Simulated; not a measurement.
Entries from a set of simulations; values are calculated unless marked as measured.

```yaml
crystal:
  lattice:
    - [-2.14839189, 6.32257927, 2.95852069]
    - [2.14839189, -6.32257927, 2.95852069]
    - [2.14839189, 6.32257927, -2.95852069]
  atoms:
    - { symbol: Te, position: [0.98131287, 0.98131287, 0.0] }
    - { symbol: Te, position: [0.67777086, 0.00506262, 0.67270824] }
    - { symbol: Te, position: [0.33235438, 0.00506262, 0.32729176] }
    - { symbol: Ge, position: [0.26214694, 0.76214694, 0.5] }
    - { symbol: Cu, position: [0.56887633, 0.73670748, 0.83216885] }
    - { symbol: Cu, position: [0.90453863, 0.73670748, 0.16783115] }
kpoints:
  mp_grid: { grid: [10, 10, 10] }
  band_path:
    path:
      - [[0.0, 0.0, 0.0], [0.5, -0.5, 0.5], [0.278865, -0.278865, 0.721135]]
      - [[-0.278865, 0.278865, 0.278865], [0.0, 0.0, 0.0], [0.304739, 0.304739, -0.304739]]
      - [[0.695261, -0.304739, 0.304739], [0.5, -0.5, 0.5]]
      - [[0.0, 0.0, 0.0], [0.0, 0.5, 0.0], [0.25, 0.25, 0.25], [0.5, 0.0, 0.0], [0.0, 0.0, 0.0]]
    npoints: 5
scf:
  occupations: { method: fermi_dirac, width: 0.05 }
  n_extra_bands: 10
hamiltonian:
  xc: lda
  pseudopotentials: { kind: paw }
output:
  forces: true
  stress: true
  dos:
    projected: true
    de: 0.05
    e_range: [-30, 12]
    nscf_kmesh: { grid: [14, 14, 14] }
  fatbands: true
  eigenstates:
    kpoints:
      - [0.0, 0.0, 0.0]
      - [0.04189567, -0.04189567, 0.08379133]
      - [0.08379133, -0.08379133, 0.16758267]
      - [0.125687, -0.125687, 0.251374]
      - [0.16758267, -0.16758267, 0.33516533]
      - [0.20947833, -0.20947833, 0.41895667]
      # [... 46 more points ...]
      - [0.336744, -0.336744, -0.075092]
      - [0.419746, -0.419746, -0.034798]
    e_range: [-9.0, 4.0]
    unfold: { supercell_matrix: [[2, -1, -1], [-1, 2, 0], [1, -2, 1]] }
# title: Cu2GeTe3: unfolded bands
# method: DFT, LDA, plane-wave PAW, default files, scalar-relativistic
# program: unnamed code
# settings: cutoff 420 eV, 10×10×10 k-mesh, Fermi-Dirac occupations, smearing width 0.05 eV, photon energies (21.2, 150, 1253.6, 1486.7, 9251.7) eV, gaussian fwhm 0.45 eV, lorentzian fwhm at zero 0.05 eV, lorentzian slope 0.08 eV per eV, sample temperature 20 K, light linear, emission gaussian fwhm 0.3 eV, DOS k mesh 14×14×14, DOS method tetrahedron, spectral half width 0.2 eV, supercell matrix ([2, -1, -1], [-1, 2, 0], [1, -2, 1]), paw
# cost: 1 run, 10 min in all on 2 threads of Arm Neoverse N1, shared host (the runs of this entry)
# notes: Spin–orbit coupling is left out, which matters for the heavy atoms here.
# least gap of the main run, on its meshes and path: under 0.05 eV or none
# weight of the stored levels near the edges (6 eV each way at most) held by levels of under half a state: 53 %, in 16.1 levels a point
# strongest listed peak within 13 eV of the zero, at 1486.7 eV: 2.5 eV binding, mostly Cu 3d
# strongest listed peak within 13 eV of the zero, at 21.2 eV: 3.5 eV binding, mostly Te 5p
# Cu 3d centre of the filled part: -2.70 eV (9.8 states an atom)
```

[Logs are printed without paths, hosts, clocks, repeated set-up lines and the standing remarks that a program may print on its own settings, such as how far it seeks lower states.]

[Hosts, paths, dates, database ids (printed as entryN), source tags and the programs' standing remarks are cut or masked in the printed files.]

[Maps of the electrostatic potential energy from the program leave out the sawtooth potential of an applied field or a dipole correction, so their vacuum need not be flat; work functions include it.]
